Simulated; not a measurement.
# Bands by layer and vacuum level of bilayer TlF, part 3 of 3

How far below the vacuum do the levels of bilayer TlF lie, and where along the normal do they sit?

DFT, PBE, plane-wave PAW, default files, scalar-relativistic (the session's first sound run).

So far, gap on the k-mesh (eV): step 3 (relaxing the atoms, PBE) 3.64; step 4 (layer-resolved bands, DOS and potential, PBE) 3.64; step 5 (with spin–orbit coupling, PBE spin-orbit) 3.47.

## (6) Before relaxation

This step: DFT, PBE, plane-wave PAW, default files, scalar-relativistic.

The unrelaxed cell shows how much of the result comes from relaxation.

input.yaml

```yaml
crystal:
  lattice:
    - [3.804, 0.0, 0.0]
    - [0.0, 3.804, 0.0]
    - [0.0, 0.0, 18.06]
  atoms:
    - { symbol: Tl, position: [0.0, 0.0, 0.584717608] }
    - { symbol: F, position: [0.5, 0.5, 0.584717608] }
    - { symbol: Tl, position: [0.5, 0.5, 0.415282392] }
    - { symbol: F, position: [0.0, 0.0, 0.415282392] }
kpoints:
  mp_grid: { grid: [8, 8, 1] }
scf:
  occupations: { method: fermi_dirac, width: 0.02 }
  n_extra_bands: 8
hamiltonian:
  xc: pbe
  pseudopotentials: { kind: paw }
output:
  forces: true
  write_potential: true
  volumetric_format: []
  efg: { contact_densities: true }
  dos:
    projected: true
    de: 0.05
    e_range: [-30, 12]
    method: { smearing: { sigma: 0.12, scheme: gaussian } }
  eigenstates:
    kpoints:
      - [0.5, 0.5, 0.0]
      - [0.475, 0.475, 0.0]
      - [0.45, 0.45, 0.0]
      - [0.425, 0.425, 0.0]
      - [0.4, 0.4, 0.0]
      - [0.375, 0.375, 0.0]
      # [... 40 more points ...]
      - [0.5, 0.42857143, 0.0]
      - [0.5, 0.46428571, 0.0]
    e_range: [-8.0, 6.0]
    unfold:
      supercell_matrix: [[1, 0, 0], [0, 1, 0], [0, 0, 1]]
      layers:
        axis: 3
        edges: [0.193798, 0.457641, 0.542359, 0.542913, 0.806202]
```

Command:

```
> dft run input.yaml --threads 2 --pin off --max-ram 4096MiB --backend cpu --events-out ev --progress --plain --runs-dir out
```

Numbers of over 12 decimals in the logs are rounded to 6 here.

The log of the run:

```text
[...]
Crystal: 4 atoms, lattice volume = 261.336 Å³
Basis set: ecut = 420 eV, 5117 PW (Γ), exchange–correlation on 54×54×250 points (8 copies of the dense FFT grid, shifted against one another)
Bands: 28, of which v1, the nominal top of the filled ones, is band 20 counted from 1 (19 counted from 0)
Symmetry: 16 space group operations
[...]
k-points: 15 of 64
[...]
SCF iter   1: F=—  HF=-24506.035544 eV  |F-HF|=—  |Δ(HF+E_count)|=         —  Δρ=1.85e-3  dr2=3.27e-2  ethr=1.77e-3  ⟨swp⟩=6.5  Hψ=1825  notcnv=0
[...]
SCF iter   7: F=-24506.029104 eV  HF=-24506.029104 eV  |F-HF|=1.25e-8  |Δ(HF+E_count)|=   1.96e-7  Δρ=1.42e-6  dr2=3.53e-9  ethr=2.36e-10  ⟨swp⟩=9.8  Hψ=2785  notcnv=0
SCF 1 converged in 7 iterations: F = -24506.029104 eV  dr2 = 3.53e-9
[...]
WARN: The output density's exchange-correlation potential varies sharply where the density is thin. Do not read a vacuum level from v_tot or v_xc, or from such a field of the output density. On a cell that repeats whose density bears no net charge and no dipole along the vacuum's axis use v_es (v_loc + v_h of the components); under efield.dipole_correction with no amplitude use v_es + v_field, which holds any externa [...]
SCF converged after 7 iterations
Free energy (F): -24506.029104 eV
[...]
Internal energy: -24506.029104 eV  (E = F + TS)
E sigma→0 (E₀):  -24506.029104 eV
Fermi energy:    -0.244595 eV
[...]
--- Forces (eV/Å), atoms counted from 1 ---
  atom   1  Tl     0.00000000    -0.00000000     0.06435577
  atom   2  F      0.00000000     0.00000000    -0.24471104
  atom   3  Tl     0.00000000     0.00000000    -0.06435577
  atom   4  F      0.00000000     0.00000000     0.24471104
  max |Σ_I F_I| component: 7.57e-29 eV/Å
[...]
atom   1  Tl V_zz =   +18.738132   η = 0.0000   by run symmetry: allowed
            electrostatic potential = -17121.813980 V   contact ρ = 15284046.422225 e/Å³
  atom   2  F  V_zz =    -0.645474   η = 0.0000   by run symmetry: allowed
            electrostatic potential = -732.150515 V   contact ρ = 3129.256741 e/Å³
  atom   3  Tl V_zz =   +18.738132   η = 0.0000   by run symmetry: allowed
            electrostatic potential = -17121.813980 V   contact ρ = 15284046.422225 e/Å³
  atom   4  F  V_zz =    -0.645474   η = 0.0000   by run symmetry: allowed
            electrostatic potential = -732.150515 V   contact ρ = 3129.256741 e/Å³
--- Band table (eV; the first three rows and the last of 15) ---
  k-point 0: bands = [... 16 lower, -4.2090, -4.1043, -4.1043, -3.5669, 1.3907, 2.3298, 3.4644, 4.5268, ... 4 higher]
  k-point 1: bands = [... 16 lower, -4.0337, -3.9510, -3.7354, -3.3862, 1.4670, 2.3940, 3.6079, 4.5759, ... 4 higher]
  k-point 2: bands = [... 16 lower, -3.8632, -3.7856, -3.0535, -2.7277, 1.6637, 2.3493, 3.8832, 3.9259, ... 4 higher]
  k-point 14: bands = [... 16 lower, -4.3575, -4.3575, -3.3921, -3.3921, 3.2008, 3.2008, 3.8732, 3.8732, ... 4 higher]
```

Wall time 22 s (2 threads of AMD EPYC 7571, shared host); peak memory 0.62 GiB.

This step gave:

- free energy: -24506.0291 eV
- Fermi energy: -0.2446 eV
- gap on the k-mesh: 2.839 eV
- share of occupied states in no projected shell: 0.0018 of the occupied states in the window
- ionisation potential, upper face: 5.134 eV
- upper vacuum level less the lowest empty level (Kohn–Sham affinity): 2.326 eV
- ionisation potential, lower face: 5.134 eV
- gap on the path: 2.808 eV

A(k,E), total over k along the path and E. Zero: valence-band maximum.

Ten even steps from '0' (0.0 eV⁻¹) to '9' (7.9 eV⁻¹), each cell a mean:
```
343210000000000000122331000343
000232222121112110000000014000
000002210000000002100000230000
000000001212221221232134100000
000000000000000000002310000000
000000000000000000000000000000
000000000000000000000000000000
000000000000000000000000000000
000000000000000000000000000000
000000000000000000013431000000
000002100000000000221003410000
000342231000000012100000034000
234100002310001230000000000432
311233222343233335678765322113
443223456689999653211113663354
644443210000000000000000003446
243100000002210000000000000243
001332222220002210000000024200
000012222222122223221124320000
000000000000000011122220000000
000000000000000000000000000000
000000000000000000000000000000
```
Columns: k along the path (Å⁻¹) from 0 to 2.82; rows upwards: E (eV) from -6.28 to 4.91.

Peaks of A(k,E) at the labelled points: for each region the eleven nearest the zero at most, each over 6 % of that point's highest, and the highest may be left out; weight and spread sum the levels within three half widths or 0.3 eV, so near peaks share levels. Peaks of the spectral function, the first 40 of 53 rows:

| point | weight on | E (eV) | A (1/eV) | weight near the peak | rms spread of levels (eV) |
| --- | --- | --- | --- | --- | --- |
| M | total | -3.26 | 12.9 | 4 | 0.13 |
| M | total | -3 | 13.1 | 4 | 0.13 |
| M | total | -2.7 | 12.94 | 2 | 0 |
| M | total | -1.72 | 12.52 | 2 | 0 |
| M | total | 4.86 | 12.68 | 2 | 0 |
| M | top | -3.26 | 6.096 | 1.921 | 0.13 |
| M | top | -3 | 6.363 | 1.921 | 0.13 |
| M | top | -2.7 | 5.315 | 0.816 | 0 |
| M | top | -1.72 | 5.824 | 0.93 | 0 |
| M | top | 4.86 | 4.723 | 0.745 | 0 |
| M | middle | -3.26 | 0.693 | 0.153 | 0.119 |
| M | middle | -3 | 0.361 | 0.153 | 0.119 |
| M | middle | -2.7 | 2.267 | 0.361 | 0 |
| M | middle | -1.72 | 0.84 | 0.134 | 0 |
| M | middle | 4.86 | 3.193 | 0.503 | 0 |
| Γ | total | -4.52 | 6.271 | 1 | 0 |
| Γ | total | -3.6 | 6.451 | 1 | 0 |
| Γ | total | -2.54 | 21.36 | 5 | 0.052 |
| Γ | total | -2.44 | 16.25 | 5 | 0.052 |
| Γ | total | -1.9 | 6.584 | 1 | 0 |
| Γ | total | 3.06 | 6.339 | 1 | 0 |
| Γ | total | 4 | 6.325 | 1 | 0 |
| Γ | top | -4.52 | 2.227 | 0.355 | 0 |
| Γ | top | -3.6 | 2.897 | 0.449 | 0 |
| Γ | top | -2.54 | 10.25 | 2.418 | 0.052 |
| Γ | top | -2.44 | 7.936 | 2.418 | 0.052 |
| Γ | top | -1.9 | 3.031 | 0.46 | 0 |
| Γ | top | 3.06 | 2.403 | 0.379 | 0 |
| Γ | top | 4 | 2.536 | 0.402 | 0 |
| Γ | middle | -4.52 | 1.787 | 0.287 | 0 |
| Γ | middle | -3.6 | 0.638 | 0.099 | 0 |
| Γ | middle | -2.54 | 0.837 | 0.159 | 0.043 |
| Γ | middle | -1.9 | 0.501 | 0.078 | 0 |
| Γ | middle | 3.06 | 1.415 | 0.224 | 0 |
| Γ | middle | 4 | 0.789 | 0.125 | 0 |
| X | total | -4.84 | 12.44 | 2 | 0 |
| X | total | -2.16 | 13.59 | 4 | 0.094 |
| X | total | -1.98 | 13.36 | 4 | 0.094 |
| X | total | 0 | 12.75 | 2 | 0 |
| X | total | 2.84 | 12.75 | 2 | 0 |

The DOS has structure finer than the step of the table below, so its rows give means over 1 eV, whole bins alone (the curve runs from -22.6 to 6.79 eV). Peaks (eV: height): total -20.7: 17.5, -9.4: 62.4, -2.2: 13.6; Tl 5d -9.4: 62.0; F 2p -4.7: 1.61, -2.2: 12.8, -0.6: 2.42; Tl 6s -4.7: 3.18, -0.7: 1.54; Tl 6p 3.4: 3.19, 4.0: 3.13, 5.4: 3.89, 6.5: 2.31.

DOS against E, zero at the valence-band maximum; means over each step; values in states/eV/cell:

| E (eV) | total | Tl 5d | F 2p | Tl 6s | Tl 6p | F 2s |
| --- | --- | --- | --- | --- | --- | --- |
| -22 | 0 | 0 | 0 | 0 | 0 | 0 |
| -21 | 3.94 | 0.0112 | 3.1e-4 | 0.0185 | 0.203 | 3.70 |
| -20 | 0.0638 | 2.0e-4 | 0 | 1.7e-4 | 0.00332 | 0.0600 |
| -19 | 0 | 0 | 0 | 0 | 0 | 0 |
| -18 | 0 | 0 | 0 | 0 | 0 | 0 |
| -17 | 0 | 0 | 0 | 0 | 0 | 0 |
| -16 | 0 | 0 | 0 | 0 | 0 | 0 |
| -15 | 0 | 0 | 0 | 0 | 0 | 0 |
| -14 | 0 | 0 | 0 | 0 | 0 | 0 |
| -13 | 0 | 0 | 0 | 0 | 0 | 0 |
| -12 | 0 | 0 | 0 | 0 | 0 | 0 |
| -11 | 0 | 0 | 0 | 0 | 0 | 0 |
| -10 | 4.20 | 4.17 | 0.0222 | 0.00244 | 0.00443 | 0.00123 |
| -9 | 15.8 | 15.7 | 0.0762 | 0.00877 | 0.0154 | 0.0110 |
| -8 | 0 | 0 | 0 | 0 | 0 | 0 |
| -7 | 0 | 0 | 0 | 0 | 0 | 0 |
| -6 | 0 | 0 | 0 | 0 | 0 | 0 |
| -5 | 1.88 | 0.0188 | 0.585 | 1.11 | 0.136 | 0.0262 |
| -4 | 2.05 | 0.0139 | 0.783 | 1.06 | 0.177 | 0.0133 |
| -3 | 2.55 | 0.0145 | 2.16 | 0.0590 | 0.302 | 0.00315 |
| -2 | 6.12 | 0.0504 | 5.61 | 0.164 | 0.247 | 0.00696 |
| -1 | 2.50 | 0.0135 | 1.45 | 0.891 | 0.116 | 0.0144 |
| 0 | 0.903 | 0.00426 | 0.521 | 0.341 | 0.0295 | 0.00300 |
| 1 | 0 | 0 | 0 | 0 | 0 | 0 |
| 2 | 0 | 0 | 0 | 0 | 4.8e-5 | 0 |
| 3 | 1.53 | 0.00192 | 0.122 | 0.0450 | 1.29 | 0.0452 |
| 4 | 2.08 | 0.00336 | 0.109 | 0.0984 | 1.76 | 0.0440 |
| 5 | 3.08 | 0.00292 | 0.180 | 0.0799 | 2.42 | 0.0298 |
| 6 | 2.69 | 0.00285 | 0.134 | 0.0635 | 1.60 | 0.0193 |

This run's widths, added to any smearing of the DOS itself: Gaussian 0.15 eV, Lorentzian 0.05 eV. The intensity by binding energy, zero at the valence-band maximum; values in % of the maximum within 13 eV:

```
binding energy (eV)  21.2 eV  100 eV  600 eV  1486.7 eV  8047.8 eV
                 -1    0.116  0.0417  0.0109    0.00560    0.00705
                  0     4.35    1.44   0.319      0.122      0.230
                  1     11.4    3.76   0.831      0.307      0.547
                  2     52.7    18.1    3.09      0.674      0.285
                  3     16.0    5.30   0.929      0.220      0.161
                  4     6.96    2.16   0.651      0.337      0.763
                  5     3.64    1.15   0.394      0.225      0.492
                  6    0.102  0.0614  0.0368     0.0319     0.0356
                  7   0.0488  0.0733  0.0610     0.0586     0.0598
                  8   0.0301   0.182   0.175      0.173      0.174
                  9        -    5.87    5.87       5.86       5.86
                 10        -    1.07    1.07       1.07       1.07
                 11        -   0.132   0.129      0.128      0.128
                 12        -  0.0516  0.0492     0.0483     0.0483
                 13        -  0.0284  0.0264     0.0255     0.0254
                 14        -  0.0186  0.0170     0.0159     0.0157
                 15        -  0.0138  0.0125     0.0111     0.0109
                 16        -  0.0115  0.0104    0.00859    0.00813
                 17        -  0.0110  0.0102    0.00743    0.00663
                 18        -  0.0132  0.0128    0.00774    0.00620
                 19        -  0.0239  0.0245     0.0119    0.00796
                 20        -   0.124   0.132     0.0545     0.0299
                 21        -    2.08    2.23      0.894      0.468
                 22        -  0.0377  0.0396     0.0171    0.00994
```

From the valence-band maximum. Planar mean, electrostatic potential against z:

```
z (Å)  planar mean, electrostatic potential (eV)
  0.0                                       5.13
  0.5                                       5.13
  1.0                                       5.13
  1.5                                       5.13
  2.0                                       5.13
  2.5                                       5.13
  3.0                                       5.13
  3.5                                       5.13
  4.0                                       5.13
  4.5                                       5.13
  5.0                                       5.11
  5.5                                       5.03
  6.0                                       4.67
  6.5                                       2.99
  7.0                                      -4.27
  7.5                                      -9.29
  8.0                                      -4.44
  8.5                                       2.58
  9.0                                       3.94
  9.5                                       2.94
 10.0                                      -3.33
 10.5                                      -9.17
 11.0                                      -5.38
 11.5                                       2.43
 12.0                                       4.59
 12.5                                       5.01
 13.0                                       5.10
 13.5                                       5.13
 14.0                                       5.13
 14.5                                       5.13
 15.0                                       5.13
 15.5                                       5.13
 16.0                                       5.13
 16.5                                       5.13
 17.0                                       5.13
 17.5                                       5.13
```

Spectra as before, but with a recipe of its own (widths, and in some runs the light), which changes peak heights and what is resolved: Gaussian 0.15 eV, Lorentzian 0.05 eV plus 0 times the binding energy, unpolarised light, analyser at 45°, emission 0° from the normal, Fermi edge at 300 K; some photon energies differ too.

Levels are drawn here with a half width of 0.05 eV, so heights of A(k,E) don't compare between steps with other widths.

Side by side:

```csv
quantity,this run,base run,difference
"ionisation potential, upper face (eV)",5.1337,5.6991,-0.565
upper vacuum level less the lowest empty level (Kohn–Sham affinity) (eV),2.3257,2.0636,0.262
gap on the k-mesh (eV),2.8389,3.6355,-0.797
```

The two runs differ clearly in the gap on the k-mesh: 2.84 eV against 3.64 eV.

## (7) Outcome

| Item | Value |
| --- | --- |
| ionisation potential | 5.70 eV |
| electron affinity (Kohn–Sham) | 2.06 eV |
| Tl 5d centre of the filled part above −10 eV, from the plotted curve, layer 1 | -8.62 eV |

What this shows: The valence top of bilayer TlF lies 5.70 eV below the vacuum and the lowest empty level 2.06 eV without spin–orbit coupling (5.76 and 2.28 eV with it). The gap on the path is nearly direct (the least direct gap, at X, is within 0.03 eV). The scalar-relativistic gap is 1.59 eV wider than in the crystal as given, the usual direction, since the bands that disperse along the stacking narrow in few sheets; relaxation of the sheet may add to it. At 1486.7 eV the valence spectrum has its highest listed peak within 13 eV at 8.7 eV (Tl 5d). The shell named is the one with most of the intensity, cross sections included, not always the one with most states there. With spin-orbit coupling on, the ionisation potential moves from 5.70 to 5.76 eV. With the starting positions, the ionisation potential moves from 5.70 to 5.13 eV. The in-plane lattice is the parent's, not this functional's own, and band edges are sensitive to such strain. Where the k-mesh misses a band edge that the path finds, ionisation potential and affinity are moved to the path's edges (step: before relaxation). Semilocal functionals put filled localised shells such as Tl 5d too near the top of the filled states. The affinity uses the Kohn–Sham gap, which is too small, so the true affinity is lower and the true ionisation potential usually higher.

[Logs are printed without paths, hosts, clocks, repeated set-up lines and the standing remarks that a program may print on its own settings, such as how far it seeks lower states.]

[Hosts, paths, dates, database ids (printed as entryN), source tags and the programs' standing remarks are cut or masked in the printed files.]

[Maps of the electrostatic potential energy from the program leave out the sawtooth potential of an applied field or a dipole correction, so their vacuum need not be flat; work functions include it.]
